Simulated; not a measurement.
# Charge state −1 of Te_N in AlN (F-43m), part 2 of 2

How does the lattice of AlN (F-43m) respond to Te_N at charge −1, and which states lie at the filling edge? The model is a cell of 54 host atoms with 1 N taken out and 1 Te put in.

Plane-wave PAW DFT, r2SCAN; relaxation and single points of a defect supercell at fixed charge in a uniform background.

So far: Set-up; Relaxation, r2SCAN.

## (3) Levels and charges at this geometry

Level of this step: plane-wave PAW DFT, r2SCAN; single point of a charged defect supercell on the structure relaxed with r2SCAN; PAW set soft_1.

Defect states can disperse in a cell of this size, so the energy is taken again at a 2×2×2 shifted mesh, on the relaxed structure. This run also reports how far each state near the gap is spread.

The sampling is now a 2×2×2 shifted mesh.

Contents of qm1.point/input.yaml:

```yaml
crystal:
  checkpoint: "../qm1.relax.run"
  host: checkpoint
total_charge: -1
basis:
  ecutwfc: 500
  xc_grid: 2
hamiltonian:
  xc: r2scan
  pseudopotentials: { kind: paw, paw: { folder: soft_1 } }
kpoints:
  mp_grid: { grid: [2, 2, 2], shift: [0.5, 0.5, 0.5] }
scf:
  occupations: { method: fermi_dirac, width: 0.01 }
  max_iter: 100
output:
  forces: true
  eigenvalues: true
  charged_corrections:
    epsilon: 4.64
    static_epsilon: 8.51
    defect_position: [0.416667, 0.416667, 0.416667]
  eigenstates: { localisation: true }
  populations: true
  band_densities: [{ bands: [v1, v1] }, { bands: [c1, c1] }]
  write_density: true
  write_potential: true
  volumetric_format: npy
checkpoint:
  read: "../qm1.relax.run"
  write: "../qm1.point.run"
  compress: false
  write_wavefunctions: false
  write_every: 100000
```

Started as:

```sh
$ dft run input.yaml --threads 4 --pin off --max-ram 7536MiB --backend cpu --events-out ev --progress --plain --runs-dir out
```

Numbers of over 12 decimals in the logs are rounded to 6 here.

Output:

```text
[...]
crystal.checkpoint: the structure is that of <dir>, a `relax` run, at its step 9: its result, under r2scan at a charge of -1 e; 54 atoms read, 0 with a starting moment; crystal.structure_sha256 for this input is
[...]
Crystal: 54 atoms, lattice volume = 563.102 Å³
Basis set: ecut = 500 eV, 14331 PW (Γ), exchange–correlation on 144×144×144 points (8 copies of the dense FFT grid, shifted against one another)
Bands: 168, of which v1, the nominal top of the filled ones, is band 114 counted from 1 (113 counted from 0)
Symmetry: 1 space group operations
[...]
k-points: 4 of 8 (time reversal used)
[...]
SCF iter   7: F=-31656.639793 eV  HF=-31656.639793 eV  |F-HF|=2.07e-8  |Δ(HF+E_count)|=   1.36e-7  Δρ=3.95e-6  dr2=7.99e-8  dr2_τ=5.28e-9  ethr=4.39e-11  ⟨swp⟩=19.0  Hψ=6245  notcnv=0
SCF 1 converged in 7 iterations: F = -31656.639793 eV  dr2 = 7.99e-8
[...]
SCF converged after 7 iterations
Free energy (F): -31656.639793 eV
[...]
Internal energy: -31656.639793 eV  (E = F + TS)
E sigma→0 (E₀):  -31656.639793 eV
Fermi energy:    11.107314 eV
[...]
--- Forces (eV/Å), atoms counted from 1 ---
  atom   1  Al    -0.01007318     0.02850610    -0.01126868
  atom   2  N     -0.12517263     0.15996608    -0.13200945
  [... 7 atoms left out ...]
  atom  10  N      0.01874783    -0.04130108    -0.04416107
  [... 1 atom left out ...]
  atom  12  N     -0.02452574    -0.10560997     0.04464166
  [... 3 atoms left out ...]
  atom  16  N     -0.10976551    -0.07501119     0.18292149
  [... 10 atoms left out ...]
  atom  27  Al     0.00252517     0.03955128    -0.00263720
  atom  28  Te     0.00360095    -0.06020460    -0.01003330
  atom  29  Al     0.13484449     0.09940151    -0.02408056
  [... 2 atoms left out ...]
  atom  32  N      0.18036378    -0.08743567    -0.10244175
  atom  33  Al    -0.22475802     0.25918048    -0.23309179
  atom  34  N      0.01202615    -0.23760191     0.01044236
  [... 10 atoms left out ...]
  atom  45  Al    -0.02548905     0.10298539     0.13020899
  [... 9 atoms left out ...]
  max |Σ_I F_I| component: 1.35e-2 eV/Å
--- Charged-cell corrections in eV (Makov–Payne, q = -1.000 e, ε = 4.640 of the electrons, 8.510 with the ions) ---
[...]
E_corr1          = +0.542727  (monopole, q²α_M/2εL)
  F Makov-Payne    = n/a  (the rows are of the electrons' constant alone; dft place-levels tells what screens the charge)
[...]
--- Band table (eV) ---
[...]
[... further k-points left out ...]
--- Löwdin populations: 54 sites ---
  site symbol       q [e]
     0     Al      1.8979
     1      N      6.0582
  [... 7 atoms left out ...]
     9      N      6.0714
  [... 1 atom left out ...]
    11      N      6.0717
  [... 3 atoms left out ...]
    15      N      6.0863
  [... 10 atoms left out ...]
    26     Al      2.0883
    27     Te     15.7699
    28     Al      2.0894
  [... 2 atoms left out ...]
    31      N      6.0864
    32     Al      2.2936
    33      N      6.0857
  [... 10 atoms left out ...]
    44     Al      2.0895
  [... 9 atoms left out ...]
  spilling = 0.008614 (of n_electrons = 228.000000)
--- Band densities, each state counted as filled ---
  window                                       electrons  max residual (eV)  cut levels
  bands: [v1, v1]                               2.000000             2.4e-9           0
  bands: [c1, c1]                               2.000000             8.5e-5           0
```

The job ended after 53 s (4 threads of Intel Xeon Platinum 8259CL at 2.50GHz (Skylake/Cascade Lake), shared host; peak memory 2.6 GiB).

In the SCF lines HF is the Harris–Foulkes energy and dr2 the Hartree energy of the density residual, in eV; the loop may stop once dr2 is under the threshold and the program's other checks hold. Hψ counts applications of the Hamiltonian.

Under r2SCAN at a 2×2×2 shifted mesh the largest force component on this structure is 0.32 eV/Å, so it isn't at rest in these settings.

States next to the filling edge at the first k-point, on the run's own zero (eigenstates.tsv). The participation number counts the atoms that a state is spread over, of 54; bands count from 0.

| spin | band | energy (eV) | occupation | participation | largest share on | share |
| --- | --- | --- | --- | --- | --- | --- |
| both | 108 | 7.008 | 2.00 | 24.7 | N34 | 0.08 |
| both | 109 | 7.074 | 2.00 | 24.3 | N22 | 0.09 |
| both | 110 | 7.868 | 2.00 | 7.7 | Te28 | 0.29 |
| both | 111 | 8.223 | 2.00 | 8.3 | Te28 | 0.28 |
| both | 112 | 8.514 | 2.00 | 7.3 | Te28 | 0.28 |
| both | 113 | 10.500 | 2.00 | 12.2 | Al33 | 0.19 |
| both | 114 | 11.883 | 0.00 | 35.1 | Al27 | 0.07 |
| both | 115 | 12.114 | 0.00 | 37.6 | Al29 | 0.06 |
| both | 116 | 12.335 | 0.00 | 36.3 | Al27 | 0.08 |
| both | 117 | 12.726 | 0.00 | 47.1 | Al47 | 0.04 |
| both | 118 | 12.937 | 0.00 | 38.7 | Al13 | 0.06 |

Under r2SCAN at the first k-point of a 2×2×2 shifted mesh, the highest filled state is spread over 12 of 54 atoms, and the lowest empty one, 1.38 eV above it, is spread over 35 of 54 atoms.

Valence electrons by atom (Löwdin), nearest atoms first, with the excess over far atoms of the same element, which can also hold differences between inequivalent host sites (the log counts sites from 0):

| atom | distance from the centre (Å) | electrons | excess |
| --- | --- | --- | --- |
| Te28 | 0.06 | 15.770 | - |
| Al29 | 2.33 | 2.089 | 0.154 |
| Al45 | 2.34 | 2.089 | 0.154 |
| Al27 | 2.34 | 2.088 | 0.153 |
| Al33 | 2.48 | 2.294 | 0.358 |
| N34 | 3.13 | 6.086 | 0.028 |
| N16 | 3.14 | 6.086 | 0.029 |
| N32 | 3.14 | 6.086 | 0.029 |

Smooth density of the highest filled band in the ac plane at fractional y = 0.417, through the centre, with atoms of N and Te within 0.45 Å of it.

Ten steps, logarithmic in the rise over the least value, from '_' (0.05 × 1e-3 Å⁻³) to '@' (5.84 × 1e-3 Å⁻³), each cell a mean:
```
====--..::--========----==----++**++==----------====
======----====++====::____..::--==++==::______..--==
==++++++++++++++++++--____..::::------::::........--
****++++++++++++++****==..__::::--======--::::..__--
##%%**====++++==--++%%%%**..__::--++####**==::..__--
##@@%%**========--++%%@@%%++..::--++##%%%%**--::..--
++%%@@@@##++++++++**@@@@%%**------==**%%%%**==------
==++######**++******######++==++++====++****==--++++
++==----====++++++++======::--++**++==--====----++**
++==--....::----==--::::....::==++++==::::::::--==++
====::....::::--------::::..::----====::__..::::::--
++**==::....--============::....::==++++--__......--
##%%%%**--..::====----==++==::..--**%%%%##==______==
##@@@@@@**--::--==----======--..--**@@@@@@##==..__--
**%%%%%%##++==::----------==--::==**%%%%##%%**--::--
==++++++****++==------======----==++****--++**++====
==++++======++++++----======----++++++==--==++++====
======++++++++++++==--::--------==++++++==++++++++==
====--==++++++++++++==::..::::::==++++====++++++====
++**==::==++++====**##++::......==****++--++++++--::
++%%##==..==++++==**%%%%++......::**%%%%====++++--..
++%%@@%%==--==++++++%%@@%%==::::::++@@@@**++++++==::
++##%%%%##======++**%%@@%%**--======##@@@@##++++====
==++++**++++======++**%%##**==++++++==**%%##++======
```
Columns run along a (9.3 Å), rows up along c (9.3 Å). Atoms in or near the plane, at fractional coordinates: N at (0.08, 0.08), N at (0.08, 0.42), N at (0.08, 0.76), N at (0.42, 0.08), Te at (0.41, 0.41), N at (0.42, 0.76), N at (0.76, 0.08), N at (0.76, 0.42), N at (0.75, 0.75).

Smooth density of the lowest empty band in the ac plane at fractional y = 0.417, through the centre, with atoms of N and Te within 0.45 Å of it.

Ten steps, logarithmic in the rise over the least value, from '_' (0.04 × 1e-2 Å⁻³) to '@' (2.40 × 1e-2 Å⁻³), each cell a mean:
```
****++----++****++==--::::==++********++--::--==++**
++++======++**++++==--..__--==++**++++==--::..--==++
==----==++****++------..__..--====--::::::::::::--==
++++--::++****==::++++--....::::--::..::::::::::..--
++##%%++--++++----##%%**==::::....--++**++--::::::--
++##%%%%++::--::==%%@@##**====--..::**####==::--====
++****%%**--::::--**%%##++++++++==..--****==__--==++
**++====++======----++++--==******==::--==--..--++**
****==::::--======--::::::==**####**==::..::--==****
****++--::::--====--::..::--++**####**==::::--==****
**++==--::::::--====::::::--==++******++--::::--++**
++++--::::::....::--::::::----======++++--....::--==
++++==--::..____..::----::::::::::::==**++--____..::
++##%%##==......::--++++--::::....==**%%##**--....::
++%%@@@@**--::--==--====--::--::::--**@@@@##==------
==++####++----==++==--::::::====----==**##**======++
++--..::::----==++==--..__..--======--::::::::==++**
**======++++++======--..__..::--====--::--++++++****
**++==++**##**==----::......::::--==--::==**********
****++==++****==--++++--..::::::::==++++::++****++==
**%%%%**--++++====##%%**::::----::==##%%**::==++==::
##@@@@@@++====----%%@@##==--======--++%%@@**..--====
##@@@@%%##++====::**%%##++==++****++++**####==--++**
######********++====++++++++**********++++++====++**
```
Columns run along a (9.3 Å), rows up along c (9.3 Å). Atoms in or near the plane, at fractional coordinates: N at (0.08, 0.08), N at (0.08, 0.42), N at (0.08, 0.76), N at (0.42, 0.08), Te at (0.41, 0.41), N at (0.42, 0.76), N at (0.76, 0.08), N at (0.76, 0.42), N at (0.75, 0.75).

Electrostatic potential energy in the ac plane at fractional y = 0.417, through the centre, with atoms of N and Te within 0.45 Å of it. With pseudopotentials it is smooth inside the atoms' cores, unlike the true potential.

Ten even steps from '0' (-40 eV) to '9' (12 eV), each cell a mean:
```
67999976668999866678999766
67899987667999986668999976
77899998778999998778999998
77899999877899999878999999
41379999841389999732699999
50028888840048999720169999
74126877773027877851048877
78668876788668866777568766
67999987789999866678999866
67899998889999986668999976
78899998777999998778999998
87899998534589999877999999
52489997357547999842599999
50038998459955899830059999
73016998747973789962037777
77557888864443688787558766
67899876787655787678899766
67899976789988998767899876
77899988789999999888899998
87899999888999999988999999
52379999843599999843699999
60028989840059999830069999
84015877761027877861037777
78657866677457766676458766
```
Columns run along a (9.3 Å; values clipped at the 3rd and 97th percentile), rows up along c (9.3 Å). Atoms in or near the plane, at fractional coordinates: N at (0.08, 0.08), N at (0.08, 0.42), N at (0.08, 0.76), N at (0.42, 0.08), Te at (0.41, 0.41), N at (0.42, 0.76), N at (0.76, 0.08), N at (0.76, 0.42), N at (0.75, 0.75).

From the caveats of place-levels on the r2SCAN run of this state at a 2×2×2 shifted mesh, each cut to its opening words:

- charge −1: it parts from the run at its places by a charge that spreads by about 1.4 Å along one vector (1.3 Å or more is wide), by its potential at epsilon 4.64, taken [...]
- charge −1: its alignment with the host at atomic sites is doubtful: the mean over the far sites moves by +0.2467 eV from their farther parts to their nearer, more than [...]
- charge −1: the host's ions (past the first shell or, of a walk that freed a part, those that it held) aren't shown at rest: they stand up to 0.193 Å off their sites, 2.82 [...]

## (4) Results

```yaml
charge: −1
total_moment: none, the run has no spin polarisation
energy_gained_in_the_first_finished_relaxation_of_this_state_as_set_up: 17.82 eV, from the randomly displaced start
largest_displacement_from_the_ideal_sites: 0.59 Å
neighbours_of_te28: Al 2.36, Al 2.36, Al 2.36, Al 2.42, N 3.09, N 3.09, N 3.09, N 3.14, N 3.14, N 3.14, N 3.15 Å
move_of_te28_off_its_site: 0.06 Å
highest_filled_state_at_the_first_k_point: spread over 12 of 54 atoms
lowest_empty_state_at_the_first_k_point: 1.38 eV above it, spread over 35 of 54 atoms
```

In words: At charge −1 the cell relaxes by 17.82 eV from its start (a figure that depends in part on that start) in its first finished relaxation; after the last one (r2SCAN) atoms stand up to 0.59 Å from the ideal sites; at the first k-point the highest filled state is spread over 12 of 54 atoms and the lowest empty one lies 1.38 eV above it. place-levels (r2SCAN) holds charge −1 at 0 μB, and puts (0/−1) at 4.19 eV above the valence top, with a gap of 3.92 eV. The energy fell by 17.816 eV from the randomly displaced start; against the sites as typed, Al33 ends farthest off, by 0.59 Å, once the mean shift is taken out. Against a neutral run at the same places, place-levels reads the difference in charge as wide (1.43 Å where it is widest against the cell, wide from 1.31 Å); the carrier so read can be that of either run. Keep in mind: r2SCAN makes the gap too small and tends to spread out bound carriers; spin–orbit coupling, which can matter with heavy atoms, is left out; force components of up to 0.32 eV/Å remain in a run at the final settings.

[Logs are printed without paths, hosts, clocks, repeated set-up lines and the standing remarks that a program may print on its own settings, such as how far it seeks lower states.]

[Hosts, paths, dates, database ids (printed as entryN), source tags and the programs' standing remarks are cut or masked in the printed files.]

[A defect's name tells the site on which it was built; relaxed atoms can leave that site.]

[For some hosts the program warned that the k-mesh of the response run may be too coarse for force constants and the static dielectric constant; such warnings are not shown here.]
